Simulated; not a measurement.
## hypothetical Gd3AlO: which magnetic order is lowest: cost of one run

LDA with U = 7.8 eV on Gd f; plane-wave spin-polarised DFT, collinear, default PAW files, self-consistent single point. The cell holds 5 atoms.

Contents of input.yaml:

```yaml
crystal:
  lattice:
    - [4.70000142, 0.0, 0.0]
    - [0.0, 4.70000142, 0.0]
    - [0.0, 0.0, 4.70000142]
  atoms:
    - { symbol: Gd, position: [0.0, 0.5, 0.5], spin: 7.0 }
    - { symbol: Gd, position: [0.5, 0.5, 0.0], spin: 7.0 }
    - { symbol: Gd, position: [0.5, 0.0, 0.5], spin: 7.0 }
    - { symbol: Al, position: [0.0, 0.0, 0.0] }
    - { symbol: O, position: [0.5, 0.5, 0.5] }
magnetization:
  spin_polarized: true
kpoints:
  mp_grid: { grid: [8, 8, 8] }
hamiltonian:
  xc: lda
  hubbard: { sites: [{ species: Gd, l: f, u_eff: 7.8 }] }
scf:
  occupations: { method: fermi_dirac, width: 0.1 }
  lower_state_search: "off"
checkpoint:
  write: ground.run
  compress: false
  write_wavefunctions: false
  write_every: 100000
output:
  write_density: true
  write_potential: true
  elf: true
  volumetric_format: npy
```

Run with:

```sh
dft run input.yaml --threads 2 --pin off --max-ram 5120MiB --backend cpu --events-out ev --progress --plain --runs-dir out
```

The cutoff in use is 420 eV. For reference, a run of the same kind (10 atoms, 65 k-points, 101 bands, 4,055 plane waves and two spins; 15 SCF cycles) took 2.5 min and 2.1 GiB on the same hardware.

Q: Estimate wall time and peak memory on 2 threads of Arm Neoverse V1, shared host.

A cutoff of 420 eV is a sphere of radius 10.5 Å⁻¹, so a cell of 104 Å³ holds about V·G³/6π² = 2,029 plane waves. Symmetry cuts the 8×8×8 mesh from 512 to 35 points. The run has 35 k-points, 51 bands, 2,007 plane waves and two spins. Taking the work of a cycle as k-points × spins × bands × plane waves, that is 0.13 times the reference, or 20 s at the reference's 15 cycles. The run needed 19 SCF cycles, which makes it about 25 s. One copy of the wavefunctions takes 0.11 GiB at 16 bytes a coefficient, against 0.79 GiB in the reference; grids, projectors and work arrays come on top. Measured: about 35 s, with a peak of 0.64 GiB. The run took longer than this simple count says.

[Logs and program files are shortened in this print: banners, set-up blocks, solver, clock and traceback lines can be left out without a mark of their own.]

[Logs are printed without paths, hosts, clocks, repeated set-up lines and the standing remarks that a program may print on its own settings, such as how far it seeks lower states.]

[Hosts, paths, dates, database ids (printed as entryN), source tags and the programs' standing remarks are cut or masked in the printed files.]

[Where a cell is said to come from a database of computed structures, the database is the Materials Project.]
